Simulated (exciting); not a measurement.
# N K-edge absorption of BN, all-electron BSE, part 2 of 3

How far do the exchange and direct terms reshape the N K edge of BN?

exciting sodium; X-ray absorption, core-level Bethe-Salpeter equation, exchange and statically screened direct term, Tamm-Dancoff, all-electron LAPW+lo PBE.

So far. Step 3 (A richer basis for the empty states): Against the first ground state the total energy moves by -2 meV an atom and the gap by 0.00 eV.

The database entry behind the starting cell has ideal inner coordinates that were not refined, so it need not match the best structure at ambient conditions.

## (4) Screening, kernels and BSE for N atom 1

The absorber has 4 B at 1.56 Å (tetrahedral, site symmetry 3m).

The input, input.xml:

```
<input>
  <title>BN</title>
  <structure speciespath="." autormt="false" epslat="1.0e-5">
    <crystal>
      <basevect>4.7923454512 0.0000000000 0.0000000000</basevect>
      <basevect>-2.3961727256 4.1502929044 0.0000000000</basevect>
      <basevect>0.0000000000 0.0000000000 7.9349599958</basevect>
    </crystal>
    <species speciesfile="N.xml" rmt="1.426">
      <atom coord="0.3333333333 0.6666666667 0.8750000000"/>
      <atom coord="0.6666666667 0.3333333333 0.3750000000"/>
    </species>
    <species speciesfile="B.xml" rmt="1.426">
      <atom coord="0.3333333333 0.6666666667 0.5000000000"/>
      <atom coord="0.6666666667 0.3333333333 0.0000000000"/>
    </species>
  </structure>
  <groundstate do="skip" xctype="GGA_PBE" ngridk="7 7 4" rgkmax="7" gmaxvr="14" nempty="8" swidth="0.001" maxscl="100" epsengy="1e-5"/>
  <xs xstype="BSE" ngridk="6 6 3" ngridq="6 6 3" vkloff="0.097 0.273 0.493" rgkmax="7" nempty="16" gqmax="3" lmaxapwwf="5" lmaxemat="2" broad="0.01654" tevout="true">
    <energywindow intv="13.557 15.174" points="439"/>
    <screening screentype="full" nempty="30"/>
    <BSE xas="true" xasspecies="1" xasatom="1" xasedge="K" bsetype="singlet" nstlxas="1 12"/>
    <qpointset>
      <qpoint>0 0 0</qpoint>
    </qpointset>
    <plan>
      <doonly task="xsgeneigvec"/>
      <doonly task="writepmatxs"/>
      <doonly task="scrgeneigvec"/>
      <doonly task="scrwritepmat"/>
      <doonly task="screen"/>
      <doonly task="scrcoulint"/>
      <doonly task="exccoulint"/>
    </plan>
  </xs>
</input>
```

The input, input.xml for the last start (plan only):

```
  <plan>
    <doonly task="bse"/>
  </plan>
```

On the command line:

```bash
$ OMP_NUM_THREADS=1 mpirun -n 2 exciting
$ OMP_NUM_THREADS=2 exciting
```

Numbers of over 12 decimals in the logs are rounded to 6 here.

Output:

```text
| EXCITING SODIUM started for task xsgeneigvec ( 301)                          =
One-shot GS runs for BSE calculations
One-shot GS runs for k+qmt/2 grids
Info(xsgeneigvec): Generating eigenvectors for Q-point      1
Info(xsgeneigvec): Generation of eigenvectors finished
| EXCITING SODIUM started for task writepmatxs ( 320)                          =
Info(writepmatxs): Momentum matrix elements finished
| EXCITING SODIUM started for task scrgeneigvec ( 401)                         =
One-shot GS runs for BSE calculations
One-shot GS runs for k+qmt/2 grids
Info(xsgeneigvec): Generating eigenvectors for Q-point      1
Using screening GS parameters.
Info(xsgeneigvec): Generation of eigenvectors finished
| EXCITING SODIUM started for task scrwritepmat ( 420)                         =
Info(writepmatxs): Momentum matrix elements finished
Info(scrwritepmat): Momentum matrix elements for screening finished
| EXCITING SODIUM started for task screen ( 430)                               =
Info(screenlauncher): Calculating screening for unshifted q-grid.
Info(screenlauncher): Number of q points:      21
Info(screenlauncher): lowest (partially)  unoccupied state:      9
Info(screenlauncher): highest (partially) occupied state  :      8
Info(screenlauncher): number of occupied states considered:    8
Info(screenlauncher): number of unoccupied states considered:   31
Info(screenlauncher): Starting loop over q-points
Info(screenlauncher): Screening for unshifted q-grid finished
Info(screenlauncher): Screening finished
| EXCITING SODIUM started for task scrcoulint ( 440)                           =
Info(scrcoulintlauncher): Setting up screened Coulomb interaction matrix W.
Info(scrcoulintlauncher): Using momentum transfer vectors from list :   1 to  1
Info(scrcoulintlauncher): Calculating screened Coulomb interaction matrix W
Info(scrcoulintlauncher): Momentum transfer list index: iqmt=  1
Info(scrcoulintlauncher): Momentum transfer: vqmtl=   0.000   0.000   0.000
Info(scrcoulintlauncher): Calculating RR block of W
Info(scrcoulint): Inspecting occupations...
Info(setranges_modxs): Number of non-reduced k-points:      108
Info(setranges_modxs): Number of states considered:       25
Info(setranges_modxs): Number of (partially) occupied states:        2
Info(setranges_modxs): Highest (partially) occupied states:        8
Info(setranges_modxs): Number of (partially) unoccupied states:       17
Info(setranges_modxs): Lowest (partially) unoccupied states:        9
Info(scrcoulint): Selecting transitions...
Info(select_transitions): Inspecting transitions in the  band interval:
  lowest occupied state:   1
  highest occupied state:   2
  lowest unoccupied state:   9
  highest unoccupied state:  20
  Opening gap with a scissor of:      0.000/H      0.000/eV
Info(select_transitions): Number of participating transitions:    2592
Info(scrcoulint): Size of file SCCLI will be about     0.050520 GB
Info(scrcoulint): Using q-grid
Info(scrcoulint): Number of reduced q-points:     21
Info(scrcoulint): Number of non-reduced q-points:    108
Info(scrcoulint): Calculating W(G1,G2,qr) fourier coefficients
Info(scrcoulint): Calculating W matrix elements
Info(scrcoulintlauncher): Screened coulomb interaction finished for iqmt=   1
| EXCITING SODIUM started for task exccoulint ( 441)                           =
Info(exccoulintlauncher): Setting up exchange interaction matrix V.
Info(exccoulintlauncher): Using momentum transfer vectors from list :   1 to  1
Info(exccoulintlauncher):Calculating exchange interaction matrix V
Info(exccoulintlauncher): Momentum transfer list index: iqmt=  1
Info(exccoulintlauncher): Momentum transfer: vqmtl=   0.000   0.000   0.000
Info(exccoulintlauncher): Calculating RR block of V
Info(exccoulint): Inspecting occupations...
Info(setranges_modxs): Number of non-reduced k-points:      108
Info(setranges_modxs): Number of states considered:       25
Info(setranges_modxs): Number of (partially) occupied states:        2
Info(setranges_modxs): Highest (partially) occupied states:        8
Info(setranges_modxs): Number of (partially) unoccupied states:       17
Info(setranges_modxs): Lowest (partially) unoccupied states:        9
Info(exccoulint): Selecting transitions...
Info(select_transitions): Inspecting transitions in the  band interval:
  lowest occupied state:   1
  highest occupied state:   2
  lowest unoccupied state:   9
  highest unoccupied state:  20
  Opening gap with a scissor of:      0.000/H      0.000/eV
Info(select_transitions): Number of participating transitions:    2592
Info(exccoulint): Size of file EXCLI will be about     0.050520 GB
Info(exccoulint): Generating plane wave matrix elements for momentum transfer iqmt=   1
  Timing (in seconds)	   :     271.474
Info(exccoulint): Generating V matrix elements
Info(exccoulint): Zeroing Coulomb potential at G+qmt index:  1
Info(exccoulintlauncher): Exchange interaction finished for iqmt=   1
| EXCITING SODIUM started for task bse ( 445)                                  =
Info(bselauncher): Init time:    0.939088
Info(bselauncher): Setting up and diagonalizing BSE Hamiltonian.
Info(bselauncher): Using momentum transfer vectors from list :   1 to  1
Info(bselauncher): Distributing qmt-points over   1 processes.
Info(bselauncher): BSE type: singlet
Info(bselauncher): Momentum transfer list index: iqmt=  1
Info(bselauncher): Momentum transfer: vqmtl=   0.000   0.000   0.000
Info(bse): Inspecting occupations...
Info(setranges_modxs): Number of non-reduced k-points:      108
Info(setranges_modxs): Number of states considered:       25
Info(setranges_modxs): Number of (partially) occupied states:        2
Info(setranges_modxs): Highest (partially) occupied states:        8
Info(setranges_modxs): Number of (partially) unoccupied states:       17
Info(setranges_modxs): Lowest (partially) unoccupied states:        9
Info(select_transitions): Inspecting transitions in the  band interval:
  lowest occupied state:   1
  highest occupied state:   2
  lowest unoccupied state:   9
  highest unoccupied state:  20
  Opening gap with a scissor of:      0.000/H      0.000/eV
Info(select_transitions): Number of participating transitions:    2592
Info(bse): Selecting transitions...
Info(bse):bsegap (eV):   381.395071
Info(bse): Assembling BSE matrix
  RR/RA blocks of global BSE-Hamiltonian:
  Size of the Hamiltonian:    2592
  Number of k-points:     108
  Distributing matrix to   1 processes
  Local matrix shape   2592 x  2592
Info(bse): max local RAM needed for BSE matrices ~     0.100113 GB
Info(setup_bse_block): Setting up RR part of hamiltonian
Info(setup_bse_block): Singlet spin state
Info(bse): Diagonalizing RR Hamiltonian (TDA)
Info(bse): Invoking Lapack routine ZHEEVR
      2592 eigen solutions found in the interval:
         i1=       1 i2=    2592
Info(bse): Writing excition energies and oscillator strengths to text file.
Info(makespectrum_dist): Making spectrum using formula for coupling with time reversed AR basis.
Info(makespectrum_dist): Using formalism for vanishing momentum transfer.
Info(writederived): Writing quantities derived from the macroscopic dielectric function.
Info(bselauncher): Spectrum finished for iqmt=  1
Info(bselauncher): All done for BSE type singlet
```

Elapsed: 21 min, on 2 MPI ranks of Intel Xeon at 2.50GHz (Skylake/Cascade Lake), shared host.

Wall time by task: xsgeneigvec 14 s, writepmatxs 13 s, scrgeneigvec 15 s, scrwritepmat 8 s, screen 4.6 min, scrcoulint 9.8 min, exccoulint 4.6 min, bse 43 s.

The N K spectrum of N atom 1 (energy from the Kohn–Sham onset, core level to the lowest empty state found on the meshes used, 380.91 eV; the ground-state mesh sets it, and the shifted mesh has its lowest transition 0.49 eV above it; Im ε scaled to the maximum of the singlet run; cut below the end of the band set):

```
E (eV)  isotropic  ε ⊥ c  ε ∥ c
  -4.0       0.02   0.02   0.03
  -3.5       0.03   0.03   0.03
  -3.0       0.04   0.03   0.04
  -2.5       0.05   0.04   0.05
  -2.0       0.06   0.06   0.07
  -1.5       0.09   0.08   0.10
  -1.0       0.15   0.15   0.17
  -0.5       0.32   0.32   0.33
   0.0       0.58   0.45   0.83
   0.5       0.78   0.57   1.18
   1.0       0.79   0.74   0.88
   1.5       0.79   0.80   0.76
   2.0       0.83   0.83   0.82
   2.5       0.80   0.81   0.77
   3.0       0.76   0.80   0.70
   3.5       0.94   1.01   0.79
   4.0       0.91   1.03   0.69
   4.5       0.73   0.80   0.59
   5.0       0.64   0.68   0.56
   5.5       0.64   0.66   0.61
   6.0       0.72   0.68   0.80
   6.5       0.58   0.54   0.66
   7.0       0.43   0.41   0.48
   7.5       0.40   0.39   0.42
   8.0       0.37   0.36   0.38
   8.5       0.38   0.38   0.39
   9.0       0.34   0.37   0.30
   9.5       0.29   0.32   0.23
  10.0       0.23   0.24   0.20
  10.5       0.16   0.17   0.15
  11.0       0.13   0.13   0.12
  11.5       0.12   0.12   0.11
  12.0       0.12   0.13   0.09
  12.5       0.16   0.19   0.10
  13.0       0.20   0.24   0.12
  13.5       0.21   0.22   0.18
```

Maxima (height): 2.0 eV (0.83), 3.7 eV (1.00), 5.9 eV (0.72), 8.5 eV (0.38) and 13.3 eV (0.21).

The Hamiltonian has 2592 rows. The lowest groups of eigenvalues and the brightest ones, on the scale above (the program counts from the shifted mesh's onset, 0.49 eV higher). Core spinors bring spin-forbidden partners, so dark means forbidden by spin or by symmetry, and the shifted mesh splits states that symmetry would keep together:

```
energy (eV)  states within 10 meV  relative strength
     -0.306                     3               0.51
     -0.295                     1               0.51
     -0.137                     1               dark
     -0.119                     1              0.017
     -0.036                     4               0.16
      0.162                     1               dark
      0.186                     1               1.00
      0.318                     1               0.64
      0.389                     1               0.61
      3.596                     2               0.58
      3.699                     1               0.83
```

## (5) Independent particles

Edit input.xml of step 4 so:

```diff
@@ -21,3 +21,3 @@
     <screening screentype="full" nempty="30"/>
-    <BSE xas="true" xasspecies="1" xasatom="1" xasedge="K" bsetype="singlet" nstlxas="1 12"/>
+    <BSE xas="true" xasspecies="1" xasatom="1" xasedge="K" bsetype="IP" nstlxas="1 12"/>
     <qpointset>
@@ -26,9 +26,3 @@
     <plan>
-      <doonly task="xsgeneigvec"/>
-      <doonly task="writepmatxs"/>
-      <doonly task="scrgeneigvec"/>
-      <doonly task="scrwritepmat"/>
-      <doonly task="screen"/>
-      <doonly task="scrcoulint"/>
-      <doonly task="exccoulint"/>
+      <doonly task="bse"/>
     </plan>
```

On the command line:

```bash
$ OMP_NUM_THREADS=2 exciting
```

Output:

```text
| EXCITING SODIUM started for task bse ( 445)                                  =
Info(bselauncher): Init time:    0.506117
Info(bselauncher): Setting up and diagonalizing BSE Hamiltonian.
Info(bselauncher): Using momentum transfer vectors from list :   1 to  1
Info(bselauncher): Distributing qmt-points over   1 processes.
Info(bselauncher): BSE type: IP
Info(bselauncher): Momentum transfer list index: iqmt=  1
Info(bselauncher): Momentum transfer: vqmtl=   0.000   0.000   0.000
Info(bse): Inspecting occupations...
Info(setranges_modxs): Number of non-reduced k-points:      108
[...]
highest unoccupied state:  20
  Opening gap with a scissor of:      0.000/H      0.000/eV
Info(select_transitions): Number of participating transitions:    2592
Info(bse): Selecting transitions...
Info(bse):bsegap (eV):   381.395071
Info(bse): IP requested, nothing much to do
Info(bse): Writing excition energies and oscillator strengths to text file.
Info(makespectrum_dist): Making spectrum using formula for coupling with time reversed AR basis.
Info(makespectrum_dist): Using formalism for vanishing momentum transfer.
Info(writederived): Writing quantities derived from the macroscopic dielectric function.
Info(bselauncher): Spectrum finished for iqmt=  1
Info(bselauncher): All done for BSE type IP
```

It took 3 s on 2 threads.

Maxima (height): 3.5 eV (0.25), 5.6 eV (0.48), 7.6 eV (0.78), 8.4 eV (0.77) and 10.8 eV (1.00). Against the singlet run the r.m.s. difference is 88 %. Moving the earlier curve by +5.3 eV leaves 32 %. The highest maximum lies at 10.8 eV (1.00), against 3.7 eV (1.00).

## (6) Exchange alone

Edit input.xml of step 5 so:

```diff
@@ -21,3 +21,3 @@
     <screening screentype="full" nempty="30"/>
-    <BSE xas="true" xasspecies="1" xasatom="1" xasedge="K" bsetype="IP" nstlxas="1 12"/>
+    <BSE xas="true" xasspecies="1" xasatom="1" xasedge="K" bsetype="RPA" nstlxas="1 12"/>
     <qpointset>
```

On the command line:

```bash
$ OMP_NUM_THREADS=2 exciting
```

Output:

```text
| EXCITING SODIUM started for task bse ( 445)                                  =
Info(bselauncher): Init time:    0.621332
Info(bselauncher): Setting up and diagonalizing BSE Hamiltonian.
Info(bselauncher): Using momentum transfer vectors from list :   1 to  1
Info(bselauncher): Distributing qmt-points over   1 processes.
Info(bselauncher): BSE type: RPA
Info(bselauncher): Momentum transfer list index: iqmt=  1
Info(bselauncher): Momentum transfer: vqmtl=   0.000   0.000   0.000
Info(bse): Inspecting occupations...
Info(setranges_modxs): Number of non-reduced k-points:      108
[...]
Info(setup_bse_block): Setting up RR part of hamiltonian
Info(setup_bse_block): Using RPA approximation
Info(bse): Diagonalizing RR Hamiltonian (TDA)
Info(bse): Invoking Lapack routine ZHEEVR
      2592 eigen solutions found in the interval:
         i1=       1 i2=    2592
Info(bse): Writing excition energies and oscillator strengths to text file.
Info(makespectrum_dist): Making spectrum using formula for coupling with time reversed AR basis.
Info(makespectrum_dist): Using formalism for vanishing momentum transfer.
Info(writederived): Writing quantities derived from the macroscopic dielectric function.
Info(bselauncher): Spectrum finished for iqmt=  1
Info(bselauncher): All done for BSE type RPA
```

Run time: 38 s. Hardware: 2 threads.

Maxima (height): 3.5 eV (0.23), 5.6 eV (0.45), 8.4 eV (0.74) and 10.9 eV (1.05). The spectrum differs from the independent-particle run by 6 % r.m.s. The highest maximum lies at 10.9 eV (1.05), against 10.8 eV (1.00).

## (7) Broadening

Changed against the first singlet run: half width (eV) from 0.45 to 1.35.

Edit input.xml of step 6 so:

```diff
@@ -18,6 +18,6 @@
   <groundstate do="skip" xctype="GGA_PBE" ngridk="7 7 4" rgkmax="7" gmaxvr="14" nempty="8" swidth="0.001" maxscl="100" epsengy="1e-5"/>
-  <xs xstype="BSE" ngridk="6 6 3" ngridq="6 6 3" vkloff="0.097 0.273 0.493" rgkmax="7" nempty="16" gqmax="3" lmaxapwwf="5" lmaxemat="2" broad="0.01654" tevout="true">
+  <xs xstype="BSE" ngridk="6 6 3" ngridq="6 6 3" vkloff="0.097 0.273 0.493" rgkmax="7" nempty="16" gqmax="3" lmaxapwwf="5" lmaxemat="2" broad="0.04961" tevout="true">
     <energywindow intv="13.557 15.174" points="439"/>
     <screening screentype="full" nempty="30"/>
-    <BSE xas="true" xasspecies="1" xasatom="1" xasedge="K" bsetype="RPA" nstlxas="1 12"/>
+    <BSE xas="true" xasspecies="1" xasatom="1" xasedge="K" bsetype="singlet" nstlxas="1 12"/>
     <qpointset>
```

On the command line:

```bash
$ OMP_NUM_THREADS=2 exciting
```

Output:

```text
| EXCITING SODIUM started for task bse ( 445)                                  =
Info(bselauncher): Init time:    0.510860
Info(bselauncher): Setting up and diagonalizing BSE Hamiltonian.
Info(bselauncher): Using momentum transfer vectors from list :   1 to  1
Info(bselauncher): Distributing qmt-points over   1 processes.
Info(bselauncher): BSE type: singlet
Info(bselauncher): Momentum transfer list index: iqmt=  1
Info(bselauncher): Momentum transfer: vqmtl=   0.000   0.000   0.000
Info(bse): Inspecting occupations...
[...]
Info(setup_bse_block): Setting up RR part of hamiltonian
Info(setup_bse_block): Singlet spin state
Info(bse): Diagonalizing RR Hamiltonian (TDA)
Info(bse): Invoking Lapack routine ZHEEVR
      2592 eigen solutions found in the interval:
         i1=       1 i2=    2592
Info(bse): Writing excition energies and oscillator strengths to text file.
Info(makespectrum_dist): Making spectrum using formula for coupling with time reversed AR basis.
Info(makespectrum_dist): Using formalism for vanishing momentum transfer.
Info(writederived): Writing quantities derived from the macroscopic dielectric function.
Info(bselauncher): Spectrum finished for iqmt=  1
Info(bselauncher): All done for BSE type singlet
```

Run time: 38 s. Hardware: 2 threads.

(Part 2 of 3 ends here.)

[Banner, clock and machine lines of the logs are left out without a mark of their own.]

[Logs are printed without paths, hosts, clocks, repeated set-up lines and the standing remarks that a program may print on its own settings, such as how far it seeks lower states.]

[Hosts, paths, dates, database ids (printed as entryN), source tags and the programs' standing remarks are cut or masked in the printed files.]
